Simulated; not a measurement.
# TbCuGe: parallel and opposed starts, part 2 of 2

A self-consistent run ends on one state, which hangs on the start. Several orders of TbCuGe are therefore started and their energies compared.

Plane-wave spin-polarised DFT; first run at PBE with U = 6 eV on Tb f; each input names its own settings.

So far, largest site moment (μB): step 2 (run 1 (ferro ++)) 6.05; step 3 (run 2 (antiferro q=(0,1/2,0) +−−+)) 6.07; step 4 (start 3: antiferro +−) 6.07; step 7 (start 6: antiferro q=(0,0,1/2) +−+−) 6.07.

In doubt: a part-filled 4f shell, where there is one, can sit in one of many states (steps 9, 10), so energies may not be the lowest and differences between runs may mislead.

## 8. Start 7: antiferro q=(0,1/2,0) +−−+

An open shell under U can end in several orbital states, so this order is run again from the occupation matrices of the lowest run so far.

Input file input.yaml:

```yaml
crystal:
  lattice:
    - [4.2196951254, 0.0, 0.0]
    - [-4.2196951254, 7.3087263496, 0.0]
    - [0.0, 0.0, 7.38856615]
  atoms:
    - { symbol: Tb, position: [0.0, 0.0, 0.75217883], spin: 6.0 }
    - { symbol: Tb, position: [0.0, 0.5, 0.75217883], spin: -6.0 }
    - { symbol: Tb, position: [0.0, 0.0, 0.25217883], spin: -6.0 }
    - { symbol: Tb, position: [0.0, 0.5, 0.25217883], spin: 6.0 }
    - { symbol: Cu, position: [0.66666667, 0.166666665, 0.52599314] }
    - { symbol: Cu, position: [0.66666667, 0.666666665, 0.52599314] }
    - { symbol: Cu, position: [0.33333333, 0.333333335, 0.02599314] }
    - { symbol: Cu, position: [0.33333333, 0.833333335, 0.02599314] }
    - { symbol: Ge, position: [0.33333333, 0.333333335, 0.48232703] }
    - { symbol: Ge, position: [0.33333333, 0.833333335, 0.48232703] }
    - { symbol: Ge, position: [0.66666667, 0.166666665, 0.98232703] }
    - { symbol: Ge, position: [0.66666667, 0.666666665, 0.98232703] }
magnetization:
  spin_polarized: true
kpoints:
  mp_grid: { grid: [12, 6, 6] }
hamiltonian:
  xc: pbe
  hubbard:
    occupation_matrices:
      a0_more:
        matrix:
          - [0.9964, 0.0, 0.0, 0.0, 0.0, 0.0, -0.0006]
          - [0.0, 0.9958, 0.0, 0.0, 0.0, 0.0, 0.0]
          - [0.0, 0.0, 0.9958, 0.0, 0.0, 0.0, 0.0]
          - [0.0, 0.0, 0.0, 0.996, 0.0, 0.0, 0.0]
          - [0.0, 0.0, 0.0, 0.0, 0.996, 0.0, 0.0]
          - [0.0, 0.0, 0.0, 0.0, 0.0, 0.9955, 0.0]
          - [-0.0006, 0.0, 0.0, 0.0, 0.0, 0.0, 0.9962]
      a0_less:
        matrix:
          - [0.5636, 0.0, -0.0022, -0.001, 0.0, 0.0, -0.4924]
          - [0.0, 0.0045, 0.0, 0.0, 0.0003, 0.0, 0.0]
          - [-0.0022, 0.0, 0.0045, 0.0003, 0.0, 0.0, 0.0019]
          - [-0.001, 0.0, 0.0003, 0.0075, 0.0, 0.0, 0.0008]
          - [0.0, 0.0003, 0.0, 0.0, 0.0075, 0.0, 0.0]
          - [0.0, 0.0, 0.0, 0.0, 0.0, 0.0032, 0.0]
          - [-0.4924, 0.0, 0.0019, 0.0008, 0.0, 0.0, 0.4398]
      a1_more:
        matrix:
          - [0.9964, 0.0, 0.0, 0.0, 0.0, 0.0, 0.0005]
          - [0.0, 0.9958, 0.0, 0.0, 0.0, 0.0, 0.0]
          - [0.0, 0.0, 0.9958, 0.0, 0.0, 0.0, 0.0]
          - [0.0, 0.0, 0.0, 0.996, 0.0, 0.0, 0.0]
          - [0.0, 0.0, 0.0, 0.0, 0.996, 0.0, 0.0]
          - [0.0, 0.0, 0.0, 0.0, 0.0, 0.9955, 0.0]
          - [0.0005, 0.0, 0.0, 0.0, 0.0, 0.0, 0.9962]
      a1_less:
        matrix:
          - [0.5633, 0.0, 0.0022, -0.001, 0.0, 0.0, 0.4926]
          - [0.0, 0.0046, 0.0, 0.0, -0.0002, 0.0, 0.0]
          - [0.0022, 0.0, 0.0046, -0.0002, 0.0, 0.0, 0.0019]
          - [-0.001, 0.0, -0.0002, 0.0075, 0.0, 0.0, -0.0009]
          - [0.0, -0.0002, 0.0, 0.0, 0.0075, 0.0, 0.0]
          - [0.0, 0.0, 0.0, 0.0, 0.0, 0.0033, 0.0]
          - [0.4926, 0.0, 0.0019, -0.0009, 0.0, 0.0, 0.4398]
    sites:
      - { site: 0, l: f, u_eff: 6.0, starting_ns: [{ spin: up, occupation_matrix: a0_more }, { spin: down, occupation_matrix: a0_less }] }
      - { site: 1, l: f, u_eff: 6.0, starting_ns: [{ spin: up, occupation_matrix: a0_less }, { spin: down, occupation_matrix: a0_more }] }
      - { site: 2, l: f, u_eff: 6.0, starting_ns: [{ spin: up, occupation_matrix: a1_less }, { spin: down, occupation_matrix: a1_more }] }
      - { site: 3, l: f, u_eff: 6.0, starting_ns: [{ spin: up, occupation_matrix: a1_more }, { spin: down, occupation_matrix: a1_less }] }
scf:
  occupations: { method: fermi_dirac, width: 0.05 }
  lower_state_search: "off"
checkpoint:
  write: ground.run
  compress: false
  write_wavefunctions: false
  write_every: 100000
```

Command:

```console
$ dft run input.yaml --threads 4 --pin off --max-ram 8192MiB --backend cpu --events-out ev --progress --plain --runs-dir out
```

Wall time 4.6 min (4 threads of Arm Neoverse V1, shared host); peak memory 5.6 GiB.

Residual by cycle:

cycle, log10 residual and a bar from the least value:
```
        1        2.0 ##############################
        3        0.7 ##########################
        4        0.0 ########################
        6       -0.4 ######################
        8       -2.4 ################
        9       -2.2 #################
       11       -3.0 ##############
       12       -4.1 ##########
       14       -5.3 #######
       16       -5.4 ######
       17       -6.5 ###
       19       -7.4
```

The run was cut off at its time limit.

After 19 cycles the residual stands at 4.2e-8.

The program's message: “Error: SIGTERM received: cancelled by the caller after 19 completed SCF iterations”

## 9. Run 8 (antiferro +−)

The same order again, its shells started from the orbital state of the lowest run.

input.yaml, as its differences from that of step 8:

```diff
@@ -3,3 +3,3 @@
     - [4.2196951254, 0.0, 0.0]
-    - [-4.2196951254, 7.3087263496, 0.0]
+    - [-2.1098475627, 3.6543631748, 0.0]
     - [0.0, 0.0, 7.38856615]
@@ -7,13 +7,7 @@
     - { symbol: Tb, position: [0.0, 0.0, 0.75217883], spin: 6.0 }
-    - { symbol: Tb, position: [0.0, 0.5, 0.75217883], spin: -6.0 }
     - { symbol: Tb, position: [0.0, 0.0, 0.25217883], spin: -6.0 }
-    - { symbol: Tb, position: [0.0, 0.5, 0.25217883], spin: 6.0 }
-    - { symbol: Cu, position: [0.66666667, 0.166666665, 0.52599314] }
-    - { symbol: Cu, position: [0.66666667, 0.666666665, 0.52599314] }
-    - { symbol: Cu, position: [0.33333333, 0.333333335, 0.02599314] }
-    - { symbol: Cu, position: [0.33333333, 0.833333335, 0.02599314] }
-    - { symbol: Ge, position: [0.33333333, 0.333333335, 0.48232703] }
-    - { symbol: Ge, position: [0.33333333, 0.833333335, 0.48232703] }
-    - { symbol: Ge, position: [0.66666667, 0.166666665, 0.98232703] }
-    - { symbol: Ge, position: [0.66666667, 0.666666665, 0.98232703] }
+    - { symbol: Cu, position: [0.66666667, 0.33333333, 0.52599314] }
+    - { symbol: Cu, position: [0.33333333, 0.66666667, 0.02599314] }
+    - { symbol: Ge, position: [0.33333333, 0.66666667, 0.48232703] }
+    - { symbol: Ge, position: [0.66666667, 0.33333333, 0.98232703] }
 magnetization:
@@ -21,3 +15,3 @@
 kpoints:
-  mp_grid: { grid: [12, 6, 6] }
+  mp_grid: { grid: [12, 12, 6] }
 hamiltonian:
@@ -64,5 +58,3 @@
       - { site: 0, l: f, u_eff: 6.0, starting_ns: [{ spin: up, occupation_matrix: a0_more }, { spin: down, occupation_matrix: a0_less }] }
-      - { site: 1, l: f, u_eff: 6.0, starting_ns: [{ spin: up, occupation_matrix: a0_less }, { spin: down, occupation_matrix: a0_more }] }
-      - { site: 2, l: f, u_eff: 6.0, starting_ns: [{ spin: up, occupation_matrix: a1_less }, { spin: down, occupation_matrix: a1_more }] }
-      - { site: 3, l: f, u_eff: 6.0, starting_ns: [{ spin: up, occupation_matrix: a1_more }, { spin: down, occupation_matrix: a1_less }] }
+      - { site: 1, l: f, u_eff: 6.0, starting_ns: [{ spin: up, occupation_matrix: a1_less }, { spin: down, occupation_matrix: a1_more }] }
 scf:
```

It took 3.3 min on 4 threads; peak memory 3.1 GiB.

The run ends antiferromagnetic, with moments up to 6.07 μB, 0.769 meV an atom below the first run in free energy.

It ends on the same state as the earlier run of this order.

## 10. Order 9, typed as ferro ++

An open shell under U can end in several orbital states, so this order is run again from the occupation matrices of the lowest run so far.

input.yaml, as its differences from that of step 9:

```diff
@@ -7,3 +7,3 @@
     - { symbol: Tb, position: [0.0, 0.0, 0.75217883], spin: 6.0 }
-    - { symbol: Tb, position: [0.0, 0.0, 0.25217883], spin: -6.0 }
+    - { symbol: Tb, position: [0.0, 0.0, 0.25217883], spin: 6.0 }
     - { symbol: Cu, position: [0.66666667, 0.33333333, 0.52599314] }
@@ -58,3 +58,3 @@
       - { site: 0, l: f, u_eff: 6.0, starting_ns: [{ spin: up, occupation_matrix: a0_more }, { spin: down, occupation_matrix: a0_less }] }
-      - { site: 1, l: f, u_eff: 6.0, starting_ns: [{ spin: up, occupation_matrix: a1_less }, { spin: down, occupation_matrix: a1_more }] }
+      - { site: 1, l: f, u_eff: 6.0, starting_ns: [{ spin: up, occupation_matrix: a1_more }, { spin: down, occupation_matrix: a1_less }] }
 scf:
```

Wall time 3.9 min (4 threads); peak memory 3 GiB; 15 min of CPU time.

The run ends ferromagnetic, with moments up to 6.05 μB.

It ends on the same state as the earlier run of this order.

## 11. The states side by side

Lowest of the starts tried; no proof of the ground state. Ranking, by row:

```tsv
typed order	final state	order kept	energy over the lowest (meV an atom)	energy (meV a magnetic atom)	largest moment (μB)	net moment (μB a cell)	atoms
antiferro q=(0,0,1/2) +-+-	antiferromagnetic	yes	0	0	6.067	0	12
antiferro q=(0,1/2,0) +--+	antiferromagnetic	yes	0.209	0.628	6.067	0	12
antiferro +-	antiferromagnetic	yes	0.398	1.195	6.065	0	6
ferro ++	ferromagnetic	yes	1.167	3.501	6.05	12.13	6
```

## 12. Summary of results

| Item | Value |
| --- | --- |
| lowest state found | antiferromagnetic (typed antiferro q=(0,0,1/2) +−+−) |
| largest site moment in that state | 6.07 μB |
| net moment a cell in that state | 0 μB |
| next state | antiferromagnetic, 0.628 meV a magnetic atom higher |

In words: Of the runs that finished, the antiferromagnetic state from the start «antiferro q=(0,0,1/2) +−+−» lies lowest, with moments up to 6.07 μB, 0.63 meV a magnetic atom below the next, another antiferromagnetic state. The two lowest states lie so close that the mesh, the functional or spin–orbit coupling could swap them. The moments on Tb change by no more than 1 % between the orders, so they keep their size. Not in the ranking, since the run did not finish: «antiferro q=(0,1/2,1/2) +−+−» and «antiferro q=(0,1/2,0) +−+−». These are free energies at a smearing of 0.05 eV; extrapolated to zero width the step to the next state is 0.801 meV a magnetic atom.

To bear in mind: Only free energies at a smearing of 0.05 eV are compared; with states at the Fermi level the differences shift at zero width. Only 4 distinct end states were reached, which is no proof of the ground state: further patterns and wavevectors are not in the ranking. The cell is a computed entry of a database, at its computed volume; whether it is the phase that this substance takes at low temperature was not checked, so the results belong to this structure alone. The program's own search for lower states was off in the run that this rests on. Open f shells have many stationary orbital fillings and no spin–orbit coupling acts here, so the state need not be the lowest and spin-only moments miss the orbital part.

[Logs and program files are shortened in this print: banners, set-up blocks, solver, clock and traceback lines can be left out without a mark of their own.]

[Logs are printed without paths, hosts, clocks, repeated set-up lines and the standing remarks that a program may print on its own settings, such as how far it seeks lower states.]

[Hosts, paths, dates, database ids (printed as entryN), source tags and the programs' standing remarks are cut or masked in the printed files.]

[Where a cell is said to come from a database of computed structures, the database is the Materials Project.]
